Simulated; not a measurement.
**Glassy 76SiO2-24MgO (mol %) (94 atoms) in motion**

Wanted: a short trajectory of glassy 76SiO2-24MgO (mol %) (94 atoms) with its pair distributions.

Calculated with an electronic-structure code; Kohn-Sham DFT, RPBE, PAW (set soft_2), plane waves.

**1. The structure**

The cell holds 94 atoms: 26 Si, 8 Mg and 60 O. Its edges and angles: a = 10.793 Å, b = 10.793 Å, c = 10.793 Å, α = 90.0°, β = 90.0°, γ = 90.0°. 94 atoms (26 Si, 8 Mg, 60 O) placed at random at 2.34 g/cm³, melted at 4000 K for 10 ps at fixed volume with the Morse and Coulomb pair potential with partial charges (Pedone, Malavasi, Menziani, Cormack and Segre, J. Phys. Chem. B 110, 11780 (2006)). Quenched from 4000 K to 300 K at 50 K/ps and fixed volume, held 10 ps at zero pressure.

What the set-up can't give: The quench rate of 50 K/ps is many orders above laboratory rates, so the cell is likely richer in defects and strain than a real sample. The network of bonds at the start is that of the classical potential that made the cell. Only the Γ point is sampled, in a cell whose shortest periodic width is 11 Å.

**2. Single point at the start**

A single point comes first, to see the forces before anything moves.

File input.yaml:

```yaml
crystal:
  lattice:
    - [10.79285, 0.0, 0.0]
    - [0.0, 10.79285, 0.0]
    - [0.0, 0.0, 10.79285]
  atoms:
    - { symbol: Si, position: [0.38818, 0.31951, 0.76094] }
    - { symbol: Si, position: [0.1954, 0.4556, 0.92068] }
    - { symbol: Si, position: [0.16508, 0.11978, 0.77826] }
    - { symbol: Si, position: [0.11286, 0.99338, 0.29121] }
    - { symbol: Si, position: [0.04081, 0.45458, 0.66265] }
    - { symbol: Si, position: [0.87591, 0.18505, 0.83848] }
    - { symbol: Si, position: [0.73254, 0.96965, 0.7749] }
    - { symbol: Si, position: [0.7998, 0.25078, 0.22729] }
    - { symbol: Si, position: [0.06751, 0.34681, 0.16907] }
    - { symbol: Si, position: [0.68176, 0.32538, 0.47582] }
    - { symbol: Si, position: [0.66968, 0.35156, 0.75813] }
    - { symbol: Si, position: [0.30771, 0.28256, 0.31369] }
    - { symbol: Si, position: [0.69582, 0.98962, 0.30051] }
    - { symbol: Si, position: [0.53881, 0.33655, 0.1247] }
    - { symbol: Si, position: [0.1543, 0.85027, 0.65932] }
    - { symbol: Si, position: [0.30063, 0.47794, 0.53017] }
    - { symbol: Si, position: [0.01616, 0.61534, 0.28943] }
    - { symbol: Si, position: [0.22553, 0.98034, 0.03182] }
    - { symbol: Si, position: [0.60533, 0.6399, 0.80494] }
    - { symbol: Si, position: [0.85542, 0.76728, 0.89316] }
    - { symbol: Si, position: [0.53335, 0.62906, 0.07706] }
    - { symbol: Si, position: [0.77949, 0.74884, 0.16206] }
    - { symbol: Si, position: [0.93467, 0.68629, 0.55974] }
    - { symbol: Si, position: [0.13882, 0.72586, 0.90858] }
    - { symbol: Si, position: [0.70503, 0.84993, 0.52028] }
    - { symbol: Si, position: [0.47477, 0.09479, 0.43222] }
    - { symbol: Mg, position: [0.25391, 0.73533, 0.40525] }
    - { symbol: Mg, position: [0.88918, 0.00143, 0.10552] }
    - { symbol: Mg, position: [0.44431, 0.83688, 0.60087] }
    - { symbol: Mg, position: [0.54142, 0.60036, 0.45466] }
    - { symbol: Mg, position: [0.96546, 0.1916, 0.48203] }
    - { symbol: Mg, position: [0.49915, 0.0649, 0.95717] }
    - { symbol: Mg, position: [0.25679, 0.6999, 0.12515] }
    - { symbol: Mg, position: [0.42055, 0.9017, 0.22194] }
    - { symbol: O, position: [0.58539, 0.78916, 0.45402] }
    - { symbol: O, position: [0.54548, 0.01637, 0.31516] }
    - { symbol: O, position: [0.36912, 0.97445, 0.05506] }
    - { symbol: O, position: [0.19948, 0.06072, 0.90948] }
    - { symbol: O, position: [0.26171, 0.81584, 0.56386] }
    - { symbol: O, position: [0.35156, 0.14803, 0.37106] }
    - { symbol: O, position: [0.56926, 0.21553, 0.44918] }
    - { symbol: O, position: [0.52038, 0.47984, 0.0882] }
    - { symbol: O, position: [0.2778, 0.21222, 0.73836] }
    - { symbol: O, position: [0.03999, 0.47226, 0.24095] }
    - { symbol: O, position: [0.16892, 0.83492, 0.01727] }
    - { symbol: O, position: [0.79558, 0.27257, 0.37735] }
    - { symbol: O, position: [0.10395, 0.4423, 0.8042] }
    - { symbol: O, position: [0.85661, 0.88779, 0.81383] }
    - { symbol: O, position: [0.98958, 0.71243, 0.90146] }
    - { symbol: O, position: [0.94362, 0.56798, 0.65565] }
    - { symbol: O, position: [0.37518, 0.41036, 0.64255] }
    - { symbol: O, position: [0.19414, 0.60146, 0.96801] }
    - { symbol: O, position: [0.53003, 0.27377, 0.77594] }
    - { symbol: O, position: [0.99517, 0.63374, 0.43411] }
    - { symbol: O, position: [0.75024, 0.96593, 0.42954] }
    - { symbol: O, position: [0.42961, 0.71659, 0.15384] }
    - { symbol: O, position: [0.68044, 0.32353, 0.17162] }
    - { symbol: O, position: [0.78607, 0.10333, 0.7445] }
    - { symbol: O, position: [0.2861, 0.37028, 0.42958] }
    - { symbol: O, position: [0.23979, 0.90683, 0.31731] }
    - { symbol: O, position: [0.63154, 0.48855, 0.783] }
    - { symbol: O, position: [0.68924, 0.91187, 0.6521] }
    - { symbol: O, position: [0.71477, 0.86376, 0.2252] }
    - { symbol: O, position: [0.65014, 0.46107, 0.42985] }
    - { symbol: O, position: [0.07488, 0.08597, 0.39432] }
    - { symbol: O, position: [0.63147, 0.97259, 0.8843] }
    - { symbol: O, position: [0.83176, 0.81952, 0.03664] }
    - { symbol: O, position: [0.02255, 0.80158, 0.61198] }
    - { symbol: O, position: [0.15122, 0.04148, 0.14611] }
    - { symbol: O, position: [0.67085, 0.66123, 0.12044] }
    - { symbol: O, position: [0.43903, 0.32247, 0.24021] }
    - { symbol: O, position: [0.51548, 0.65683, 0.92951] }
    - { symbol: O, position: [0.12788, 0.38327, 0.03432] }
    - { symbol: O, position: [0.99135, 0.33587, 0.58899] }
    - { symbol: O, position: [0.80814, 0.74914, 0.52899] }
    - { symbol: O, position: [0.79471, 0.31472, 0.83698] }
    - { symbol: O, position: [0.50192, 0.22597, 0.03314] }
    - { symbol: O, position: [0.98302, 0.92574, 0.25747] }
    [... 10 atom lines left out ...]
    - { symbol: O, position: [0.70746, 0.33384, 0.61372] }
    - { symbol: O, position: [0.93775, 0.27089, 0.1808] }
    - { symbol: O, position: [0.15217, 0.99572, 0.69388] }
    - { symbol: O, position: [0.02003, 0.1775, 0.79412] }
    - { symbol: O, position: [0.14884, 0.67604, 0.25794] }
    - { symbol: O, position: [0.54571, 0.69202, 0.68663] }
kpoints:
  mp_grid: { grid: [1, 1, 1] }
hamiltonian:
  xc: rpbe
scf:
  occupations: { method: fermi_dirac, width: 0.078 }
output:
  forces: true
```

Started as:

```sh
$ dft run input.yaml --threads 4 --pin off --max-ram 8192MiB --backend cpu --events-out ev --progress --plain --runs-dir out
```

Numbers of over 12 decimals in the logs are rounded to 6 here.

The log of the run:

```text
Engine: dft, x86_64-unknown-linux-gnu
Pseudopotentials: kind: paw
Pseudopotential: Si, paw, valence charge 4, recommended cutoff 420 eV (normal), Si.paw
Pseudopotential: Mg, paw, valence charge 10, recommended cutoff 420 eV (normal), Mg.paw
Pseudopotential: O, paw, valence charge 6, recommended cutoff 420 eV (normal), O.paw
[... 5 lines on functional and potentials left out ...]
Crystal: 94 atoms, lattice volume = 1257.212 Å³
Basis set: ecut = 420 eV, 24573 PW (Γ), exchange–correlation on 150×150×150 points (8 copies of the dense FFT grid, shifted against one another)
Bands: 366, of which v1, the nominal top of the filled ones, is band 272 counted from 1 (271 counted from 0)
Symmetry: 1 space group operations
Space group: P1 (ITA 1), of the structure as read, at distance tolerance 1.1e-4 Å
k-points: 1
[... 10 lines on functional and potentials left out ...]
Initial density: superposition of atomic densities (neutral atoms: chi_scale 0, normalization atom), corrected by the library's trained network
Initial wavefunctions: pseudopotential atomic-orbital guess
Functional: x = rpbe, c = pbe(β = 0.066725)
SCF iter   1: F=—  HF=-66268.988443 eV  |F-HF|=—  |Δ(HF+E_count)|=         —  Δρ=4.33e-3  dr2=2.93e-1  ethr=1.77e-3  ⟨swp⟩=5.0  Hψ=1560  notcnv=0  defer=80
preconditioner: auto → Resta (q_TF=auto, 2.373 Å⁻¹)  ε∞=3.0  [insulator: Δε(μ)=2.709 eV  Ē_g=16.117 eV  σ=0.078 eV  W_gap=1.00  n_scr=256 (ndim 8)  ℏωp=22.9 eV  f_vac=0.155  D(μ)=0.00/eV (n_scr^D=0)  ε∞_Penn≈3.0]
SCF iter   2: F=—  HF=-66268.943751 eV  |F-HF|=—  |Δ(HF+E_count)|=   4.47e-2  Δρ=2.26e-3  dr2=5.17e-2  ethr=5.38e-5  ⟨swp⟩=2.0  Hψ=685  notcnv=0  defer=82
SCF iter   3: F=—  HF=-66268.946423 eV  |F-HF|=—  |Δ(HF+E_count)|=   2.67e-3  Δρ=8.48e-4  dr2=1.45e-2  ethr=9.51e-6  ⟨swp⟩=2.0  Hψ=466  notcnv=0  defer=31
automatic band count: iteration 3 solves 315 bands in place of 366: the levels show a gap, and the empty bands left out lie too high to hold charge; the band table lists the bands solved (type scf.n_extra_bands for more)
SCF iter   4: F=—  HF=-66268.948135 eV  |F-HF|=—  |Δ(HF+E_count)|=   1.71e-3  Δρ=2.88e-4  dr2=1.07e-3  ethr=2.66e-6  ⟨swp⟩=2.0  Hψ=466  notcnv=0  defer=31
SCF iter   5: F=—  HF=-66268.948655 eV  |F-HF|=—  |Δ(HF+E_count)|=   5.20e-4  Δρ=1.51e-4  dr2=2.65e-4  ethr=1.97e-7  ⟨swp⟩=2.0  Hψ=535  notcnv=0  defer=31
SCF iter   6: F=—  HF=-66268.948830 eV  |F-HF|=—  |Δ(HF+E_count)|=   1.76e-4  Δρ=4.30e-5  dr2=2.10e-5  ethr=4.86e-8  ⟨swp⟩=2.0  Hψ=481  notcnv=0  defer=31
SCF iter   7: F=—  HF=-66268.947248 eV  |F-HF|=—  |Δ(HF+E_count)|=   1.58e-3  Δρ=1.85e-5  dr2=3.76e-6  ethr=3.86e-9  ⟨swp⟩=2.0  Hψ=586  notcnv=0  defer=38
SCF iter   8: F=—  HF=-66268.947252 eV  |F-HF|=—  |Δ(HF+E_count)|=   4.29e-6  Δρ=1.02e-5  dr2=1.10e-6  ethr=6.92e-10  ⟨swp⟩=3.0  Hψ=482  notcnv=0  defer=38
SCF iter   9: F=-66268.947253 eV  HF=-66268.947253 eV  |F-HF|=7.49e-8  |Δ(HF+E_count)|=   5.51e-7  Δρ=2.56e-6  dr2=8.74e-8  ethr=1.84e-11  ⟨swp⟩=3.0  Hψ=1383  notcnv=0
SCF 1 converged in 9 iterations: F = -66268.947253 eV  dr2 = 8.74e-8
  greatest PAW one-centre occupation: 1.000 electrons in one spin orbital (limit 2), on the Mg atom at site 32 (counted from 0), in its partial waves of l = 0
SCF converged after 9 iterations
Free energy (F): -66268.947253 eV
Harris-Foulkes:  -66268.947253 eV  (|F-HF|=7.49e-8)
Internal energy: -66268.947252 eV  (E = F + TS)
E sigma→0 (E₀):  -66268.947253 eV
Entropy (-TS):   -0.000001 eV (-0.000 meV/atom)
Fermi energy:    5.931386 eV
--- Per-component energies (eV) ---
  E_band       = -4806.166116
  E_kinetic    = 12530.809585
  E_local      = -45983.696867  (includes V_loc(G=0)·N_el)
  E_nonlocal   = 4206.112558
  E_hartree    = 17072.179646
  E_xc         = -6179.812776
  E_vxc        = -7249.313089  (∫ρ·V_xc dr)
  E_paw        = -25395.293048  (= ΣΔE_a)
  E_vpaw       = -2454.586410  (= ΣTr[D̂ρ^β])
  E_aug_tail   = 0.152437  (compensation charges beyond the density's cutoff)
  E_ewald      = -22517.316811
  E_core_change = -2.081977  (= ΣΔE_core)
  E_smearing   = -0.000001  (= −TS)
  E_closure    = 0.000000  (closes the sum)
  Σ components = -66268.947253   (vs F -66268.947253, Δ=0.00e0)
--- Forces (eV/Å), atoms counted from 1 ---
  atom   1  Si    -1.61852475     0.48841715    -0.88557768
  atom   2  Si    -1.01684457    -2.39357392    -1.04787486
  atom   3  Si    -2.11587261     0.43600007    -0.03883002
  atom   4  Si    -0.27409875    -2.25412959    -1.59562425
  atom   5  Si     2.55234718    -1.09095583    -1.17240781
  atom   6  Si    -0.34414654    -1.31480180     0.36301903
  atom   7  Si     0.42429374     0.68195792     3.90924045
  atom   8  Si    -2.98062559     0.20638396     0.44515332
  atom   9  Si     1.78861304     0.56657192    -0.08638333
  atom  10  Si    -3.28266148    -0.86011356    -5.01072602
  atom  11  Si    -0.32125346    -1.75513901    -0.33133092
  atom  12  Si     4.95744796    -0.41955831     0.83164552
  atom  13  Si    -0.94421343     1.27872008    -1.44016600
  atom  14  Si    -2.28240200    -2.07333057     0.57155855
[...]
atom  93  O      0.66766278     0.08019406     0.51823839
  atom  94  O     -1.93139949     1.46661382    -2.52932741
  max |Σ_I F_I| component: 1.94e-4 eV/Å
```

Wall time 17 s (4 threads of Intel Xeon Platinum 8375C at 2.90GHz (Ice Lake), shared host); peak memory 1.6 GiB.

In the SCF lines HF is the Harris–Foulkes energy and dr2 the Hartree energy of the density residual, in eV; the loop may stop once dr2 is under the threshold and the program's other checks hold. Hψ counts applications of the Hamiltonian.

Read from the output:

```yaml
free_energy: -66268.9473 eV
free_energy_per_atom: -704.9888 eV/atom
scf_cycles: 9
r_m_s_force_component: 1.3 eV/Å
longest_force: 6.052 eV/Å
fermi_energy: 5.931 eV
```

The r.m.s. force component of 1.3 eV/Å sets the starting point.

Neighbours are counted within 2.08 Å (O-Si), 2.52 Å (O-Mg).

Length of the force by element and coordination:

| element | coordination | atoms | mean length of the force (eV/Å) | spread | least | most |
| --- | --- | --- | --- | --- | --- | --- |
| Mg | all | 8 | 0.992 | 0.235 | 0.592 | 1.36 |
| Mg | 3 | 3 | 1.04 | 0.229 | 0.834 | 1.36 |
| Mg | 4 | 5 | 0.962 | 0.234 | 0.592 | 1.32 |
| O | all | 60 | 1.78 | 0.931 | 0.288 | 4.18 |
| O | 2 | 47 | 1.78 | 0.930 | 0.288 | 4.11 |
| O | 3 | 13 | 1.79 | 0.935 | 0.551 | 4.18 |
| Si | all | 26 | 2.71 | 1.14 | 0.811 | 6.05 |

(Part 1 of 3 ends here.)

[Logs are printed without paths, hosts, clocks, repeated set-up lines and the standing remarks that a program may print on its own settings, such as how far it seeks lower states.]

[Hosts, paths, dates, database ids (printed as entryN), source tags and the programs' standing remarks are cut or masked in the printed files.]
